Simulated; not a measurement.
## C_Sr in SrO (Fm-3m): charge-transition levels and formation energies

Wanted: the transition levels of a substitutional impurity in SrO (Fm-3m), from a cell of 54 host atoms with 1 Sr taken out and 1 C put in.

Main program and level: unnamed code; place-levels on r2SCAN runs: charge-transition levels and formation energies with image-charge correction and potential alignment at the atomic sites; PAW set soft_1.

### 1. Starting point

The cell holds 54 atoms: 26 Sr, 27 O and 1 C. Its edges and angles: a = 10.947 Å, b = 10.947 Å, c = 10.947 Å, α = 60.0°, β = 60.0°, γ = 60.0°. It derives from SrO (space group Fm-3m). Nearest the centre at fractional (0.500, 0.500, 0.500): C27 at 0.00 Å, O30 at 2.58 Å, O36 at 2.58 Å, O52 at 2.58 Å, O48 at 2.58 Å, O46 at 2.58 Å, O34 at 2.58 Å, Sr11 at 3.65 Å.

Coordinates:

```xyz
54
Lattice="0.0000 7.7404 7.7404 7.7404 0.0000 7.7404 7.7404 7.7404 0.0000" Properties=species:S:1:pos:R:3 pbc="T T T"
Sr    2.5801    2.5801    2.5801
O     0.0000    0.0000    0.0000
Sr    5.1603    5.1603    2.5801
O     2.5801    2.5801    0.0000
Sr    7.7404    7.7404    2.5801
O     5.1603    5.1603    0.0000
Sr    5.1603    2.5801    5.1603
O     2.5801    0.0000    2.5801
Sr    7.7404    5.1603    5.1603
O     5.1603    2.5801    2.5801
Sr   10.3205    7.7404    5.1603
O     7.7404    5.1603    2.5801
Sr    7.7404    2.5801    7.7404
O     5.1603    0.0000    5.1603
Sr   10.3205    5.1603    7.7404
O     7.7404    2.5801    5.1603
Sr   12.9007    7.7404    7.7404
O    10.3205    5.1603    5.1603
Sr    2.5801    5.1603    5.1603
O     0.0000    2.5801    2.5801
Sr    5.1603    7.7404    5.1603
O     2.5801    5.1603    2.5801
Sr    7.7404   10.3205    5.1603
O     5.1603    7.7404    2.5801
Sr    5.1603    5.1603    7.7404
O     2.5801    2.5801    5.1603
C     7.7404    7.7404    7.7404
O     5.1603    5.1603    5.1603
Sr   10.3205   10.3205    7.7404
O     7.7404    7.7404    5.1603
Sr    7.7404    5.1603   10.3205
O     5.1603    2.5801    7.7404
Sr   10.3205    7.7404   10.3205
O     7.7404    5.1603    7.7404
Sr   12.9007   10.3205   10.3205
O    10.3205    7.7404    7.7404
Sr    2.5801    7.7404    7.7404
O     0.0000    5.1603    5.1603
Sr    5.1603   10.3205    7.7404
O     2.5801    7.7404    5.1603
Sr    7.7404   12.9007    7.7404
O     5.1603   10.3205    5.1603
Sr    5.1603    7.7404   10.3205
O     2.5801    5.1603    7.7404
Sr    7.7404   10.3205   10.3205
O     5.1603    7.7404    7.7404
Sr   10.3205   12.9007   10.3205
O     7.7404   10.3205    7.7404
Sr    7.7404    7.7404   12.9007
O     5.1603    5.1603   10.3205
Sr   10.3205   10.3205   12.9007
O     7.7404    7.7404   10.3205
Sr   12.9007   12.9007   12.9007
O    10.3205   10.3205   10.3205
```

The host's dielectric constants go in as inputs: 3.86 for the electrons alone, 21.43 with the ions, computed on the host (DFPT, PBEsol, on the r2SCAN cell), and a cell off the functional's own equilibrium shifts the ionic part.

The cell's shortest repeat is 10.9 Å.

### 2. The runs of each charge state

A transition level is the Fermi level at which two charge states cost the same, so each charge needs its own total energy, at its own relaxed structure.

Each atom starts 0.05 Å or so off its site in a random direction: a symmetric start keeps its symmetry, and would miss off-centre moves and Jahn–Teller distortions. Forces are taken at one point at (¼, ¼, ¼). The cell holds 1 electron more than the neutral one, with a uniform background that keeps it neutral on the whole. The electron count is odd, so at least one spin is unpaired; this run locks the moment at 1 μB.

The sampling was tested on the host first: at the k-points planned (1x1x1 shifted 0.25 0.25 0.25) its energy lies 0.003 eV an atom from the dense-mesh value, under the bound of 0.02 eV set for this test; that bounds the host's error, not the defect's.

One of the inputs; charge, spin and start change from state to state.

The input, qm1_M1.relax/input.yaml:

```yaml
crystal:
  lattice:
    - [0.0, 2.58013597, 2.58013597]
    - [2.58013597, 0.0, 2.58013597]
    - [2.58013597, 2.58013597, 0.0]
  atoms:
    - { symbol: Sr, position: [0.5, 0.5, 0.5] }
    - { symbol: O, position: [0.0, 0.0, 0.0] }
  supercell: [3, 3, 3]
  defects: [{ substitution: { at: 26, symbol: C } }]
total_charge: -1
basis:
  ecutwfc: 500
  xc_grid: 2
hamiltonian:
  xc: r2scan
  pseudopotentials: { kind: paw, paw: { folder: soft_1 } }
kpoints:
  mp_grid: { grid: [1, 1, 1], shift: [0.25, 0.25, 0.25] }
magnetization:
  spin_polarized: true
  initial_magnetization: 1
  spin_locking: { lock_magnetization: hard }
scf:
  occupations: { method: fixed }
  max_iter: 80
output:
  forces: true
  charged_corrections: { epsilon: 3.86, static_epsilon: 21.43 }
relax:
  f_tol: 0.02
  max_steps: 80
  random_displacement: { amplitude: 0.05, seed: 3465 }
checkpoint:
  write: "../qm1_M1.relax.run"
  compress: false
  write_wavefunctions: true
  write_every: 100000
```

Command:

```console
dft run input.yaml --threads 8 --pin off --max-ram 15073MiB --backend cpu --events-out ev --progress --plain --runs-dir out
```

Defect states can disperse in a cell of this size, so the energy is taken again at a 2×2×2 shifted mesh, on the relaxed structure.

The run of this state that the levels use, under r2SCAN:

The input, qm1_M1.point/input.yaml:

```yaml
crystal:
  checkpoint: "../qm1_M1.relax.run"
  host: checkpoint
total_charge: -1
basis:
  ecutwfc: 500
  xc_grid: 2
hamiltonian:
  xc: r2scan
  pseudopotentials: { kind: paw, paw: { folder: soft_1 } }
kpoints:
  mp_grid: { grid: [2, 2, 2], shift: [0.5, 0.5, 0.5] }
magnetization:
  spin_polarized: true
  initial_magnetization: 1
  spin_locking: { lock_magnetization: hard }
scf:
  occupations: { method: fermi_dirac, width: 0.01 }
  max_iter: 80
output:
  forces: true
  eigenvalues: true
  charged_corrections:
    epsilon: 3.86
    static_epsilon: 21.43
    defect_position: [0.5, 0.5, 0.5]
  eigenstates: { localisation: true }
  populations: true
  efg: {}
checkpoint:
  read: "../qm1_M1.relax.run"
  write: "../qm1_M1.point.run"
  compress: false
  write_wavefunctions: false
  write_every: 100000
```

Relaxations under r2SCAN at one point at (¼, ¼, ¼); times on 8 threads of Arm Neoverse V1, shared host:

```csv
charge,moment (μB),occupations,outcome,steps,largest displacement against the far atoms (Å),time
−1,1,fixed,converged,15,1.45,7.6 min
0,0,fixed,converged,14,0.84,2.6 min
+1,1,fixed,converged,19,0.90,11 min
+2,0,fixed,not converged,-,-,54 s
+2,0,fermi-dirac,converged,23,1.22,5.7 min
+2,2,fixed,converged,18,0.90,10 min
```

Single points under r2SCAN at a 2×2×2 shifted mesh; times on 8 threads of Arm Neoverse V1, shared host:

```
charge  moment (μB)  occupations    outcome     time
    −1            1  fermi-dirac  converged  3.8 min
     0            0  fermi-dirac  converged     73 s
    +1            1  fermi-dirac  converged  2.7 min
    +2            0  fermi-dirac  converged     75 s
    +2            2  fermi-dirac  converged  4.5 min
```

Distances (Å) from C27 to the nearest atoms after relaxation with r2SCAN:

```csv
charge,moment (μB),1.,2.,3.,4.,5.,6.
−1,1,O 1.25,Sr 2.88,Sr 2.89,Sr 2.94,Sr 3.02,O 3.11
0,0,O 1.18,O 2.81,O 2.81,O 2.82,O 2.82,O 3.37
+1,1,O 1.26,O 1.26,O 2.91,O 2.92,Sr 3.02,Sr 3.37
+2,0,O 1.30,O 1.30,O 1.30,Sr 2.95,Sr 2.95,Sr 2.95
+2,2,O 1.26,O 1.26,O 2.92,O 2.94,Sr 3.02,Sr 3.37
```

### 3. Placing the levels, r2SCAN

A charged cell interacts with its images and the background, and its potential has another zero than the host's. place-levels removes the first by a point-charge model, screened by the static dielectric constant since the ions have relaxed around the charge, and the second by comparing potentials at atoms far from the defect.

The host is a run of the defect-free crystal in the same cutoffs, grids and k-points, so that basis and sampling errors cancel in part in the differences. Its band edges come from a run of the primitive cell that searches the zone for them. Chemical potentials are energies per atom of Sr (fcc) and C (diamond), run with the same functional and cutoff. Carbon is taken as diamond, which semilocal functionals can put about 0.1 eV an atom over graphite.

The input, levels.point.yaml:

```yaml
host:
  run: host.point.run
  levels_from: { run: edges.point.run }
states: [qm1_M1.point.run, q0.point.run, qp1_M1.point.run, qp2.point.run, qp2_M2.point.run]
geometry_from:
  qm1_M1.point.run: qm1_M1.relax.run
  q0.point.run: q0.relax.run
  qp1_M1.point.run: qp1_M1.relax.run
  qp2.point.run: qp2.relax_smeared.run
  qp2_M2.point.run: qp2_M2.relax.run
chemical_potentials:
  Sr:
    energy: -3555.131429
    dataset: "<sha256 of the dataset>"
  C:
    energy: -251.553391
    dataset: "<sha256 of the dataset>"
epsilon: 3.86
static_epsilon: 21.43
vertical:
  - { from: qm1_M1.point.run, to: qm1_M1.point_neutral.run }
  - { from: qp1_M1.point.run, to: qp1_M1.point_neutral.run }
  - { from: qp2.point.run, to: qp2.point_neutral.run }
  - { from: qp2_M2.point.run, to: qp2_M2.point_neutral.run }
```

Command:

```console
dft place-levels levels.point.yaml -- --threads 8 --pin off --max-ram 15073MiB
```

Numbers of over 12 decimals in the logs are rounded to 6 here.

The log of the run:

```text
[... repeated set-up lines and file paths are left out, and long positions are rounded to six places ...]
(+2/+1) 3.496 eV above the valence edge, 0.303 eV under the conduction edge; not on the lower envelope
(+1/0) 1.992 eV above the valence edge, 1.807 eV under the conduction edge; not on the lower envelope
(0/-1) 2.612 eV above the valence edge, 1.186 eV under the conduction edge; not on the lower envelope
(+2/-1) 2.700 eV above the valence edge, 1.099 eV under the conduction edge: charges between them are lowest nowhere
formation energy of charge +2: +2.452 eV with the Fermi level at the valence edge
formation energy of charge +1: +5.948 eV with the Fermi level at the valence edge
formation energy of charge 0: +7.940 eV with the Fermi level at the valence edge
formation energy of charge -1: +10.552 eV with the Fermi level at the valence edge
vertical -1 to 0: no energy, since no alignment is typed
  the change from vertical[0].from (qm1_M1.point.run) to vertical[0].to (qm1_M1.point_neutral.run): by its potential at epsilon 3.86 it stands at 0.608 0.393 0.612, with an rms radius of about 2.1 Å (1.2 1.2 1.2 Å across the planes of the cell's vectors); [...]
vertical +1 to 0: no energy, since no alignment is typed
  the change from vertical[1].from (qp1_M1.point.run) to vertical[1].to (qp1_M1.point_neutral.run): by its potential at epsilon 3.86 it stands at 0.599 0.402 0.499, with an rms radius of about 1.4 Å (0.9 0.9 0.7 Å across the planes of the cell's vectors); [...]
vertical +2 to 0: no energy, since no alignment is typed
  the change from vertical[2].from (qp2.point.run) to vertical[2].to (qp2.point_neutral.run): by its potential at epsilon 3.86 it stands at 0.214 0.214 0.699, with an rms radius of about 5.0 Å (3.1 3.2 2.4 Å across the planes of the cell's vectors); [...]
vertical +2 to 0: no energy, since no alignment is typed
  the change from vertical[3].from (qp2_M2.point.run) to vertical[3].to (qp2_M2.point_neutral.run): by its spins about the atoms it stands at 0.429 0.509 0.508, with an rms radius of about 3.1 Å (1.8 1.8 1.8 Å across the planes of the cell's vectors); [...]
  edges by r2scan of host.levels_from (edges.point.run), its mesh sampled to repeats of 32.84 Å (the valence edge +0.086 eV and the conduction edge -0.223 eV from those of the host's own run), gap 3.799 eV; the host is sampled to repeats of 21.89 Å
  the defect's cells are sampled to repeats of 21.89 Å, like sampling
  charge +2: -108139.9490 eV with its correction of -0.108 eV, at epsilon 21.43, aligned at sites: -0.2529 eV, mean over 21 atomic sites at or beyond 5.47 Å from the defect at [0.5000, 0.5000, 0.5000], with +0.000000 for the charge's moments and without [...]
  charge +1: -108128.9370 eV with its correction of -0.163 eV, at epsilon 21.43, aligned at sites: -0.2625 eV, mean over 21 atomic sites at or beyond 5.47 Å from the defect at [0.5000, 0.5000, 0.5000], with +0.000000 for the charge's moments and without [...]
  charge 0: +0.000 eV for its dipole among its images, +0.000 omitted
  charge -1: -108109.3007 eV with its correction of +0.409 eV, at epsilon 21.43, aligned at sites: -0.3099 eV, mean over 21 atomic sites at or beyond 5.47 Å from the defect at [0.5000, 0.5000, 0.5000], with -0.000000 for the charge's moments and without [...]
  charge +2: states[4] (qp2_M2.point.run) stands 3.673 eV higher, with a moment of 2.00 μB against 0.00
  states[4] (qp2_M2.point.run): levels filled in part (TS 0.008 eV): its energy is of no whole electron's
  of states[3] (qp2.point.run): it parts from the run at its places by a charge that spreads by about 3.2 Å along one vector (1.5 Å or more is wide), by its potential at epsilon 3.86, taken for that of held ions (one typed too small widens it), where the cell [...]
  of states[2] (qp1_M1.point.run): its alignment with the host at atomic sites is doubtful: the cell is too small to show whether the defect's potential has decayed: take a larger one; stability_check_not_made
  of states[1] (q0.point.run): its alignment with the host at atomic sites is doubtful: the cell is too small to show whether the defect's potential has decayed: take a larger one
  of states[0] (qm1_M1.point.run): its alignment with the host at atomic sites is doubtful: the cell is too small to show whether the defect's potential has decayed: take a larger one; stability_check_not_made
  of states[4] (qp2_M2.point.run): it parts from the run at its places by a charge that spreads by about 1.8 Å along one vector (1.5 Å or more is wide), by the spins about the atoms, where the cell does not tell a trapped carrier from a band state. [...]
  of vertical[0].from (qm1_M1.point.run): stability_check_not_made
  of vertical[1].from (qp1_M1.point.run): stability_check_not_made
  of vertical[2].from (qp2.point.run): it parts from the run at its places by a charge that spreads by about 3.2 Å along one vector (1.5 Å or more is wide), by its potential at epsilon 3.86, taken for that of held ions (one typed too small widens it), where [...]
  vertical[2].to (qp2.point_neutral.run): levels filled in part (TS 0.001 eV): its energy is of no whole electron's
  vertical[3].from (qp2_M2.point.run): levels filled in part (TS 0.008 eV): its energy is of no whole electron's
  of vertical[3].from (qp2_M2.point.run): its moments are held at its close (magnetization.spin_locking), by a field of 0.060 eV a Bohr magneton, and its energy and levels are of the state that this holds: a run that lets them go can end lower; [...]
```

Wall time 0.73 s (8 threads of Arm Neoverse V1, shared host).

Levels between the charges placed, in eV above the valence top:

```csv
,gap (eV),(+2/+1),(+1/0),(0/−1)
r2SCAN,3.80,3.50,1.99,2.61
```

Corrections by state:

| charge | moment (μB) | image terms and alignment (eV) | band filling (eV) | ε used | over the lowest of its charge, as the program ranks them, band filling apart (eV) |
| --- | --- | --- | --- | --- | --- |
| +2 | 0.0 | -0.108 | - | 21.43 | 0.000 |
| +1 | 1.0 | -0.163 | - | 21.43 | 0.000 |
| 0 | 0.0 | 0.000 | - | - | 0.000 |
| −1 | 1.0 | 0.409 | - | 21.43 | 0.000 |
| +2 | 2.0 | -0.190 | - | 21.43 | 3.673 |

The charged structures listed were also run neutral, and place-levels reads from each pair, by the potential or the spins, how wide the charge is by which they differ; that can be the carrier of either run.

```csv
charge,rms radius (Å),spread where it is widest against the cell (Å),wide from (Å),reading
+2,5.0,3.15,1.55,wide
+1,1.4,0.89,1.55,narrow
−1,2.1,1.22,1.55,narrow
```

The neutral runs of these pairs need not share the spin of the lowest neutral state, and very wide values only mean spread over the cell.

From the program's caveats on the states, each cut to its opening words:

- charge +2: it parts from the run at its places by a charge that spreads by about 3.2 Å along one vector (1.5 Å or more is wide), by its potential at epsilon 3.86, taken [...]
- charge +2, +1 (1 μB), 0, −1 (1 μB), +2 (2 μB): its alignment with the host at atomic sites is doubtful: the cell is too small to show whether the defect's potential has decayed: take a larger one
- charge +1 (1 μB), −1 (1 μB), +2 (2 μB): flagged: stability check not made
- charge +2 (2 μB): it parts from the run at its places by a charge that spreads by about 1.8 Å along one vector (1.5 Å or more is wide), by the spins about the atoms, where the [...]
- charge +2 (2 μB): its moments are held at its close (magnetization.spin_locking), by a field of 0.060 eV a Bohr magneton, and its energy and levels are of the state that this [...]

Chemical potentials of the elements' reference phases, run alike. Formation energies (elemental references), with the Fermi level at the valence top and at the conduction bottom (gap 3.80 eV):

```
charge  at valence top (eV)  at conduction bottom (eV)  correction included (eV)
    +2                 2.45                      10.05                     -0.11
    +1                 5.95                       9.75                     -0.16
     0                 7.94                       7.94                      0.00
    −1                10.55                       6.75                      0.41
```

```
Fermi level (eV)  lowest formation energy (eV)
            0.00                          2.45
            0.35                          3.14
            0.69                          3.83
            1.04                          4.52
            1.38                          5.21
            1.73                          5.90
            2.07                          6.60
            2.42                          7.29
            2.76                          7.79
            3.11                          7.44
            3.45                          7.10
            3.80                          6.75
```

### 4. Outcome

| Quantity | Value |
| --- | --- |
| gap of the host | 3.80 eV (r2SCAN) |
| level (plus 2/plus 1) | 3.50 eV above the valence top, not a change between lowest states |
| level (plus 1/0) | 1.99 eV above the valence top, not a change between lowest states |
| level (0/minus 1) | 2.61 eV above the valence top, not a change between lowest states |
| level (plus 2/minus 1) | 2.70 eV above the valence top |
| lowest of the charges placed, just above the valence top (0.02 eV) | +2 |
| lowest of the charges placed, just below the conduction bottom (0.02 eV) | −1 |
| lowest formation energy at mid-gap of the charges run, elemental references | 6.25 eV |

In words: Of the charges placed (−1, 0, +1 and +2), the lowest changes at 2.70 eV (+2/−1) above the valence top, in a gap of 3.80 eV. (+2/−1) passes over charge 0 and +1, which lies 0.09 and 0.80 eV above the two there; a lower structure or spin state of it, if missed, would change that. Charges above +2 and below −1 were not placed, so these runs say nothing of levels that involve them. States placed: +2 at 0 μB and 2 μB; +1 at 1 μB; 0 at 0 μB; −1 at 1 μB. Other spin states or structures, where not listed, weren't placed. At charge −1, +1 and +2 the atom put in ends up to 1.4 Å from its starting place, so the name tells the start alone and the levels can join different sites. C is taken at its element; compounds, which aren't counted here, bound the chemical potentials and would shift these formation energies. The program doubts the alignment of potentials for at least one state, a sign that the cell is small. What this leaves open: r2SCAN makes the gap too small and tends to spread out bound carriers; where a gas molecule sets a chemical potential or the host's formation energy, its binding is uncorrected.

[Logs are printed without paths, hosts, clocks, repeated set-up lines and the standing remarks that a program may print on its own settings, such as how far it seeks lower states.]

[Hosts, paths, dates, database ids (printed as entryN), source tags and the programs' standing remarks are cut or masked in the printed files.]

[Where a table of states has a column of steps, it counts the stored structures, which are thinned; the runs took as many ionic steps or more.]

[A defect's name tells the site on which it was built; relaxed atoms can leave that site.]

[For some hosts the program warned that the k-mesh of the response run may be too coarse for force constants and the static dielectric constant; such warnings are not shown here.]
